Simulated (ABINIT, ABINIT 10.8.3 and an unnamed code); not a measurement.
# InP (F-43m): one GW calculation in two programs

Wanted: a cross-check of GW on InP (F-43m) between programs and kinds of potentials.

Main program and level: ABINIT 10.8.3 and the unnamed code; PBE and many-body steps on it, plane waves.

The database entry behind the starting cell differs from later determinations by our own check (0.1 to 0.3 % short, probably kX units), so it need not match the best structure at ambient conditions.

### 1. The structure

Symmetry: F-43m, No. 216, cubic system. The conventional cell has a = 5.861 Å, b = 5.861 Å, c = 5.861 Å, α = 90.00°, β = 90.00°, γ = 90.00°. Nearest to In lie 4 P at 2.54 Å. Nearest to P lie 4 In at 2.54 Å. Farther neighbours are not listed.

The cell and positions come from the Crystallography Open Database and are kept as given unless a step says otherwise.

### 2. Empty states on the mesh, 6×6×6 mesh, 472 bands

This step: ABINIT 10.8.3; DFT, PBE, plane waves, norm-conserving pseudopotentials.

The sums over transitions need many empty states on a uniform mesh; this step solves for them.

Input file run.abi:

```
acell 3*1.0 Angstrom
rprim 
  -0.000000000000 2.930500000000 2.930500000000
  2.930500000000 -0.000000000000 2.930500000000
  2.930500000000 2.930500000000 -0.000000000000
ntypat 2
znucl 49 15
natom 2
typat 1 2
xred 
  0.000000000000 0.000000000000 0.000000000000
  0.250000000000 0.250000000000 0.250000000000
pp_dirpath "pseudos"
pseudos "In.upf, P.upf"
ecut 33
ngkpt 6 6 6
nshiftk 1
shiftk 0 0 0
kptopt 1
chksymbreak 0
irdden 1
istwfk *1
nband 472
prtvol 0
optdriver 6
gwr_task "HDIAGO"
paral_kgb 0
occopt 1
indata_prefix "in"
outdata_prefix "out"
tmpdata_prefix "tmp"
```

The run is started by

```bash
$ OMP_NUM_THREADS=1 mpirun -n 4 abinit run.abi > log
```

Numbers of over 12 decimals in the logs are rounded to 6 here.

The log of the run:

```text
.Version 10.8.3 of ABINIT. v10.8.2 released Aug 2026.

 Symmetries : space group F-4 3 m (#216); Bravais cF (face-center cubic)
[... echo of the input left out ...]
== DATASET  1 ==================================================================
-   mpi_nproc: 4, omp_nthreads: 1 (-1 if OMP is not activated)

--- !DatasetInfo
iteration_state: {dtset: 1, }
dimensions: {natom: 2, nkpt: 16, mband: 472, nsppol: 1, nspinor: 1, nspden: 1, mpw: 3119, }
cutoff_energies: {ecut:  33.0, pawecutdg:  -1.0, }
[...]
Direct band gap semiconductor
 Fundamental gap:     0.709 (eV)
   VBM:     4.964 (eV) at k: [ 0.0000E+00,  0.0000E+00,  0.0000E+00]
   CBM:     5.673 (eV) at k: [ 0.0000E+00,  0.0000E+00,  0.0000E+00]
 Direct gap:         0.709 (eV) at k: [ 0.0000E+00,  0.0000E+00,  0.0000E+00]

== END DATASET(S) ==============================================================
================================================================================

 -outvars: echo values of variables after computation  --------
           etotal      0.0000000000E+00
            nband         472
             nkpt          16
          spgroup         216
 [... the other variables as echoed above ...]

 Calculation completed.
```

This step gave:

* gap: 0.7091 eV
* k of the valence top: 0, 0, 0
* k of the conduction bottom: 0, 0, 0
* least direct gap: 0.7091 eV
* k points computed: 16
* lowest point of the top converged band, above the valence top: 236.3256 eV

On this mesh the gap is 0.709 eV.

The density comes from a self-consistent run that is not shown.

### 3. Screening, 6×6×6 mesh, 197 bands, screening to 212.2 eV

The RPA dielectric matrix is built and inverted for each q.

This step: RPA screening on PBE, plane waves, norm-conserving pseudopotentials.

run.abi: that of step 2 with these lines changed.

```diff
@@ -20,10 +20,11 @@
 chksymbreak 0
-irdden 1
 istwfk *1
-nband 472
-prtvol 0
-optdriver 6
-gwr_task "HDIAGO"
-paral_kgb 0
 occopt 1
+irdwfk 1
+optdriver 3
+nband 197
+ecuteps 7.8
+inclvkb 2
+awtr 1
+symchi 1
 indata_prefix "in"
```

The log of the run:

```text
.Version 10.8.3 of ABINIT. v10.8.2 released Aug 2026.

 Symmetries : space group F-4 3 m (#216); Bravais cF (face-center cubic)
[... echo of the input left out ...]
== DATASET  1 ==================================================================
-   mpi_nproc: 4, omp_nthreads: 1 (-1 if OMP is not activated)

--- !DatasetInfo
iteration_state: {dtset: 1, }
dimensions: {natom: 2, nkpt: 16, mband: 197, nsppol: 1, nspinor: 1, nspden: 1, mpw: 3119, }
cutoff_energies: {ecut:  33.0, pawecutdg:  -1.0, }
electrons: {nelect:   2.60000000E+01, charge:   0.00000000E+00, occopt:   1.00000000E+00, tsmear:   1.00000000E-02, }

 SCREENING: Calculation of the susceptibility and dielectric matrices

 Based on a program developped by R.W. Godby, V. Olevano, G. Onida, and L. Reining.
 Incorporated in ABINIT by V. Olevano, G.-M. Rignanese, and M. Torrent.
.Using double precision arithmetic ; gwpc =  8

[... cell and pseudopotentials left out ...]
--------------------------------------------------------------------------------

 ==== K-mesh for the wavefunctions ====
 Number of points in the irreducible wedge :    16
[... list of points left out ...]
 Together with 24 symmetry operations and time-reversal symmetry
 yields   216 points in the full Brillouin Zone.

 ==== Q-mesh for the screening function ====
 Number of points in the irreducible wedge :    16
[... list of points left out ...]
 Together with 24 symmetry operations and time-reversal symmetry
 yields   216 points in the full Brillouin Zone.

 setmesh: FFT mesh size selected  =    30x   30x   30
          total number of points  =        27000

 vcoul_init : cutoff-mode = AUXILIARY_FUNCTION
 q-points for optical limit:   1
     1)      0.000010    0.000020    0.000030

- screening: taking advantage of time-reversal symmetry
- Maximum band index for partially occupied states nbvw = 13
- Remaining bands to be divided among processors   nbcw = 184
- Number of bands treated by each node ~46

 Number of electrons calculated from density =   26.0000; Expected =   26.0000
 average of density, n =  0.076546
 r_s =    1.4610
 omega_plasma =   26.6880 [eV]

 calculating chi0 at frequencies [eV] :
  1    0.000000E+00    0.000000E+00
  2    0.000000E+00    2.668802E+01

--------------------------------------------------------------------------------
  q-point number  1        q = ( 0.000000, 0.000000, 0.000000) [r.l.u.]
--------------------------------------------------------------------------------
[... chi0 elements left out ...]
 For q-point:  0.000010 0.000020 0.000030
  dielectric constant =  20.3378
  dielectric constant without local fields =  21.5732

  Average fulfillment of the sum rule on Im[epsilon] for q-point    1 :     79.49  [%]
[... wings left out ...]
  q-point number  2        q = ( 0.166667, 0.000000, 0.000000) [r.l.u.]
--------------------------------------------------------------------------------
[... chi0 elements left out ...]
  Average fulfillment of the sum rule on Im[epsilon] for q-point    2 :     90.91  [%]

 [... 14 further q-points ...]
```

This step gave:

| Quantity | Value |
| --- | --- |
| ε∞ with local fields, on this mesh, along the program's q direction | 20.34 |
| the same without local fields | 21.57 |
| plasma frequency | 26.69 eV |
| plane waves in the screening matrix | 339 |

Local fields lower ε∞ by 6 %.

### 4. ABINIT, norm-conserving, Godby-Needs plasmon pole

The self-energy is evaluated for the states that the input lists, and the levels follow from it, in one-shot runs by the linearised quasiparticle equation.

This step: G0W0 on PBE, plane waves, norm-conserving pseudopotentials.

run.abi: that of step 3 with these lines changed.

```diff
@@ -23,8 +23,15 @@
 irdwfk 1
-optdriver 3
+optdriver 4
 nband 197
+gwcalctyp 0
+ecutsigx 33
+symsigma 1
+nkptgw 1
+kptgw 
+  0.0000000000 0.0000000000 0.0000000000
+bdgw 
+  11 17
 ecuteps 7.8
-inclvkb 2
-awtr 1
-symchi 1
+irdscr 1
+ppmodel 1
 indata_prefix "in"
```

The log of the run:

```text
.Version 10.8.3 of ABINIT. v10.8.2 released Aug 2026.

 Symmetries : space group F-4 3 m (#216); Bravais cF (face-center cubic)
[... echo of the input left out ...]
== DATASET  1 ==================================================================
-   mpi_nproc: 4, omp_nthreads: 1 (-1 if OMP is not activated)

--- !DatasetInfo
iteration_state: {dtset: 1, }
dimensions: {natom: 2, nkpt: 16, mband: 197, nsppol: 1, nspinor: 1, nspden: 1, mpw: 3119, }
cutoff_energies: {ecut:  33.0, pawecutdg:  -1.0, }
electrons: {nelect:   2.60000000E+01, charge:   0.00000000E+00, occopt:   1.00000000E+00, tsmear:   1.00000000E-02, }

 SIGMA: Calculation of the GW corrections

 Based on a program developped by R.W. Godby, V. Olevano, G. Onida, and L. Reining.
 Incorporated in ABINIT by V. Olevano, G.-M. Rignanese, and M. Torrent.
.Using double precision arithmetic ; gwpc =  8

[... cell and pseudopotentials left out ...]
--------------------------------------------------------------------------------

 ==== K-mesh for the wavefunctions ====
 Number of points in the irreducible wedge :    16
[... list of points left out ...]
 Together with 24 symmetry operations and time-reversal symmetry
 yields   216 points in the full Brillouin Zone.

 ==== Q-mesh for screening function ====
 Number of points in the irreducible wedge :    16
[... list of points left out ...]
 Together with 24 symmetry operations and time-reversal symmetry
 yields   216 points in the full Brillouin Zone.

 vcoul_init : cutoff-mode = AUXILIARY_FUNCTION
 q-points for optical limit:   1
     1)      0.000010    0.000020    0.000030
 setmesh: FFT mesh size selected  =    45x   45x   45
          total number of points  =        91125

 Number of electrons calculated from density =   26.0000; Expected =   26.0000
 average of density, n =  0.076546
 r_s =    1.4610
 omega_plasma =   26.6880 [eV]

 === KS Band Gaps ===
  >>>> For spin  1
   Minimum direct gap =   0.7091 [eV], located at k-point      :   0.0000  0.0000  0.0000
   Fundamental gap    =   0.7091 [eV], Top of valence bands at :   0.0000  0.0000  0.0000
                                       Bottom of conduction at :   0.0000  0.0000  0.0000
 SIGMA fundamental parameters:
 PLASMON POLE MODEL  1
 number of plane-waves for SigmaX                 3119
 number of plane-waves for SigmaC and W            339
 number of plane-waves for wavefunctions          3119
 number of bands                                   197
 number of independent spin polarizations            1
 number of spinorial components                      1
 number of k-points in IBZ                          16
 number of q-points in IBZ                          16
 number of symmetry operations                      24
 number of k-points in BZ                          216
 number of q-points in BZ                          216
 number of frequencies for dSigma/dE                 9
 frequency step for dSigma/dE [eV]                0.25
 number of omega for Sigma on real axis              0
 max omega for Sigma on real axis  [eV]           0.00
 zcut for avoiding poles [eV]                     0.10

 EPSILON^-1 parameters (SCR file):
 dimension of the eps^-1 matrix on file            339
 dimension of the eps^-1 matrix used               339
 number of plane-waves for wavefunctions          3119
 number of bands                                   197
 number of q-points in IBZ                          16
 number of frequencies                               2
 number of real frequencies                          1
 number of imag frequencies                          1

 matrix elements of self-energy operator (all in [eV])

 Perturbative Calculation

--- !SelfEnergy_ee
iteration_state: {dtset: 1, }
kpoint     : [   0.000,    0.000,    0.000, ]
spin       : 1
KS_gap     :    0.709
QP_gap     :    1.392
Delta_QP_KS:    0.683
data: !SigmaeeData |
     Band     E0 <VxcDFT>   SigX SigC(E0)      Z dSigC/dE  Sig(E)    E-E0       E
       11   4.964 -12.907 -14.640   0.822   0.776  -0.289 -13.614  -0.707   4.257
       12   4.964 -12.907 -14.640   0.822   0.776  -0.289 -13.614  -0.707   4.257
       13   4.964 -12.907 -14.640   0.822   0.776  -0.289 -13.614  -0.707   4.257
       14   5.673 -11.734  -8.075  -3.690   0.792  -0.263 -11.759  -0.024   5.649
       15   9.052 -10.798  -6.406  -4.268   0.795  -0.258 -10.700   0.099   9.150
       16   9.052 -10.798  -6.406  -4.268   0.795  -0.258 -10.700   0.099   9.150
       17   9.052 -10.798  -6.406  -4.268   0.795  -0.258 -10.700   0.099   9.150

== END DATASET(S) ==============================================================
================================================================================

 -outvars: echo values of variables after computation  --------
           etotal      0.0000000000E+00
            nband         197
             nkpt          16
          spgroup         216
 [... the other variables as echoed above ...]

 Calculation completed.
```

Numbers from this step:

```yaml
g0w0_gap_on_the_points_computed: 1.392 eV
starting_gap_on_the_mesh: 0.7091 eV
k_of_the_valence_top: 0, 0, 0
k_of_the_conduction_bottom: 0, 0, 0
z_at_the_valence_top: 0.776
z_at_the_conduction_bottom: 0.792
least_direct_g0w0_gap_on_the_computed_points: 1.392 eV
```

The gap on the mesh goes from 0.71 eV to 1.39 eV, a correction of +0.68 eV.

### 5. The unnamed code, norm-conserving, Godby-Needs plasmon pole

This step: unnamed code; G0W0 on PBE, plane waves, norm-conserving pseudopotentials.

Now the one-shot GW correction: screening in the RPA, then the self-energy of the levels asked for.

Input file input.yaml:

```yaml
crystal:
  lattice:
    - [0.0, 2.9305, 2.9305]
    - [2.9305, 0.0, 2.9305]
    - [2.9305, 2.9305, 0.0]
  atoms:
    - { symbol: In, position: [0.0, 0.0, 0.0] }
    - { symbol: P, position: [0.25, 0.25, 0.25] }
kpoints:
  mp_grid: { grid: [6, 6, 6] }
hamiltonian:
  xc: pbe
  pseudopotentials: { kind: nc, accuracy: stringent }
scf:
  occupations: { method: fixed }
gw:
  n_empty_bands: 184
  ecut_chi: 212.25
  qp_bands: [v2, c2]
  qp_kpoints: [[0.0, 0.0, 0.0]]
  screening: { model: godby_needs }
  pair_densities: pseudo
  plasmon_pole_fit_frequency: 26.688
basis:
  ecutwfc: 897.98
```

The run is started by

```bash
$ dft run input.yaml --threads 4 --pin off --max-ram 14745MiB --backend cpu --events-out ev --progress --plain --runs-dir out
```

The log of the run:

```text
Warning: basis.ecutwfc = 897.98 eV is below the records' recommended 1115.666836 eV, and the density's cutoff is lower with it unless basis.ecutrho_ratio is high enough to keep the records' density cutoff: compare with a run at a higher cutoff
Engine: dft, aarch64-unknown-linux-gnu
Pseudopotentials: kind: nc
Pseudopotential: In, nc, valence charge 21, recommended cutoff 1115.666836 eV (normal), In.nc.paw (PseudoDojo's, or run here from an input of PseudoDojo's; its table is named by hamiltonian.pseudopotentials.accuracy)
Pseudopotential: P, nc, valence charge 5, recommended cutoff 598.650497 eV (normal), P.nc.paw (PseudoDojo's, or run here from an input of PseudoDojo's; its table is named by hamiltonian.pseudopotentials.accuracy)
Functional definition: PBE
  parameter kappa = 0.804
  parameter beta = 0.066725
  exchange = pbe_x(kappa = kappa, mu = beta*pi^2/3)
  correlation = pbe_c(beta = beta)
Crystal: 2 atoms, lattice volume = 50.333 Å³
Basis set: ecut = 897.98 eV, 3119 PW (Γ)
Bands: 17, of which v1, the nominal top of the filled ones, is band 13 counted from 1 (12 counted from 0)
Symmetry: 24 space group operations
Space group: F-43m (ITA 216), of the structure as read, at distance tolerance 3.7e-5 Å
k-points: 16 of 216 (time reversal used)
Non-local potential: In, projectors of the file, l = 0: 2, l = 1: 2, l = 2: 2
Non-local potential: P, projectors of the file, l = 0: 2, l = 1: 2, l = 2: 2
Initial density: superposition of atomic densities (chi_scale 0.1, normalization cell, long waves kept (reshape's long-wave potential 0.00 eV rms))
Initial wavefunctions: pseudopotential atomic-orbital guess
Functional: x = pbe(κ = 0.804, μ = 0.219515), c = pbe(β = 0.066725)
SCF iter   1: F=—  HF=-5616.146593 eV  |F-HF|=—  |Δ(HF+E_count)|=         —  Δρ=3.45e-2  dr2=8.56e-1  ethr=3.10e-3  ⟨swp⟩=5.0  Hψ=1229  notcnv=0  defer=25
preconditioner: auto → none  [insulator: Δε(μ)=0.983 eV  Ē_g=14.550 eV  n_scr=14 (ndim 8)  ℏωp=22.2 eV  f_vac=0.001  ε∞_Penn≈3.3]
SCF iter   2: F=—  HF=-5615.940169 eV  |F-HF|=—  |Δ(HF+E_count)|=   2.06e-1  Δρ=1.57e-2  dr2=8.12e-2  ethr=3.10e-3  ⟨swp⟩=3.0  Hψ=506  notcnv=0  defer=26
SCF iter   3: F=—  HF=-5615.933553 eV  |F-HF|=—  |Δ(HF+E_count)|=   6.62e-3  Δρ=6.55e-3  dr2=1.36e-2  ethr=3.12e-4  ⟨swp⟩=2.6  Hψ=386  notcnv=0  defer=28
SCF iter   4: F=—  HF=-5615.934558 eV  |F-HF|=—  |Δ(HF+E_count)|=   1.01e-3  Δρ=6.26e-4  dr2=8.78e-5  ethr=5.22e-5  ⟨swp⟩=2.4  Hψ=393  notcnv=0  defer=28
SCF iter   5: F=—  HF=-5615.934685 eV  |F-HF|=—  |Δ(HF+E_count)|=   1.27e-4  Δρ=1.99e-4  dr2=7.18e-6  ethr=3.38e-7  ⟨swp⟩=2.2  Hψ=449  notcnv=0  defer=28
SCF iter   6: F=—  HF=-5615.934690 eV  |F-HF|=—  |Δ(HF+E_count)|=   4.51e-6  Δρ=6.35e-5  dr2=7.29e-7  ethr=2.76e-8  ⟨swp⟩=2.3  Hψ=434  notcnv=0  defer=30
SCF iter   7: F=-5615.934690 eV  HF=-5615.934690 eV  |F-HF|=1.00e-8  |Δ(HF+E_count)|=   2.84e-7  Δρ=1.52e-5  dr2=3.33e-8  ethr=3.85e-10  ⟨swp⟩=7.4  Hψ=1322  notcnv=0
SCF 1 converged in 7 iterations: F = -5615.934690 eV  dr2 = 3.33e-8
NSCF: frozen V_eff on 16 k-points
G₀W₀ screening: q 1/16
[... further progress lines ...]
NSCF: frozen V_eff on 1 k-points
NSCF: frozen V_eff on 1 k-points
SCF converged after 7 iterations
Free energy (F): -5615.934690 eV
Harris-Foulkes:  -5615.934690 eV  (|F-HF|=1.00e-8)
Internal energy: -5615.934690 eV  (E = F + TS)
E sigma→0 (E₀):  -5615.934690 eV
Fermi energy:    8.315541 eV
--- Per-component energies (eV) ---
  E_band       = -633.347006
  E_kinetic    = 1910.632452
  E_local      = -5470.955885  (includes V_loc(G=0)·N_el)
  E_nonlocal   = -430.513091
  E_hartree    = 2026.577488
  E_xc         = -820.205282
  E_vxc        = -695.665091  (∫ρ·V_xc dr)
  E_ewald      = -2831.470370
  E_smearing   = -0.000000  (= −TS)
  E_closure    = 0.000000  (closes the sum)
  Σ components = -5615.934690   (vs F -5615.934690, Δ=0.00e0)
--- Band table (eV; the first three rows and the last of 16) ---
  k-point 0: bands = [... 9 lower, -3.2025, 8.3155, 8.3155, 8.3155, 9.0246, 12.4030, 12.4030, 12.4030]
  k-point 1: bands = [... 9 lower, -2.8895, 6.1321, 8.0113, 8.0113, 10.1173, 12.8140, 12.8423, 12.8423]
  k-point 2: bands = [... 9 lower, -2.0819, 3.7507, 7.5396, 7.5396, 9.9706, 13.1806, 13.1806, 14.5978]
  k-point 15: bands = [... 9 lower, -0.7686, 2.6751, 5.5091, 5.5336, 11.5971, 11.9409, 15.1132, 15.3986]
--- G₀W₀: ω_p = 26.6880 eV, 216 q-points, 184 empty bands' worth ---
  eigenvalues of the whole cell's RPA ε∞ on this k-mesh (on a slab, of 1 + 4πα/V) = 19.9204, 19.9204, 19.9204; static W/v taken at q = 0 is 0.050200
  GN-PPA: 6409732/27024953 pairs with Re ω̃² < 0 across q-mesh
  bands read: the sum over 197 bands ends inside a degenerate multiplet in 3 slots, whose members it reads at an even weight; the widest, k=0: bands 196 to 198 (counted from 1) at 2/3 each
    ik  band        ε_KS         Σx   Σc(E_QP)       V_xc       Z   E_QP_lin       E_QP  E_QP is
     0    12      8.3155   -14.6724     1.0719   -12.9068  0.7750     7.6193     7.6219  root
     0    13      8.3155   -14.6724     1.0719   -12.9068  0.7750     7.6193     7.6219  root
     0    14      9.0246    -8.0754    -3.7162   -11.7344  0.7925     8.9675     8.9675  root
     0    15     12.4030    -6.4100    -4.2951   -10.7982  0.7949    12.4962    12.4961  root
```

Elapsed: 92 s, on 4 threads; peak memory 1.4 GiB.

This step gave:

```
G0W0 gap on the points computed : 1.346 eV
starting gap on the mesh        : 0.7091 eV
Z at the valence top            : 0.7750
Z at the conduction bottom      : 0.7925
k of the valence top            : 0, 0, 0
k of the conduction bottom      : 0, 0, 0
gap by the linearised equation  : 1.348 eV
```

Against G0W0 in ABINIT (6×6×6 mesh, 197 bands, screening to 212.2 eV, Godby-Needs plasmon pole), the gap moves by −0.046 eV.

[end of part 1 of 2]

[Paths, hosts, dates, memory and timing lines, banners, echoed tables and standing remarks are left out of the program output.]

[Logs are printed without paths, hosts, clocks, repeated set-up lines and the standing remarks that a program may print on its own settings, such as how far it seeks lower states.]

[Runs of the session that timed out or met a known fault of the program may be left out.]

[Hosts, paths, dates, database ids (printed as entryN), source tags and the programs' standing remarks are cut or masked in the printed files.]

[G0W0 gaps are taken among the corrected bands and points alone; a level outside them can change the order at an edge.]

[Where the unnamed code stands beside ABINIT at settings called matched, ABINIT's density can come from a denser mesh and the files from another edition; pairs whose starting gaps differed by over 0.03 eV were left out, so agreement reads better than it is.]
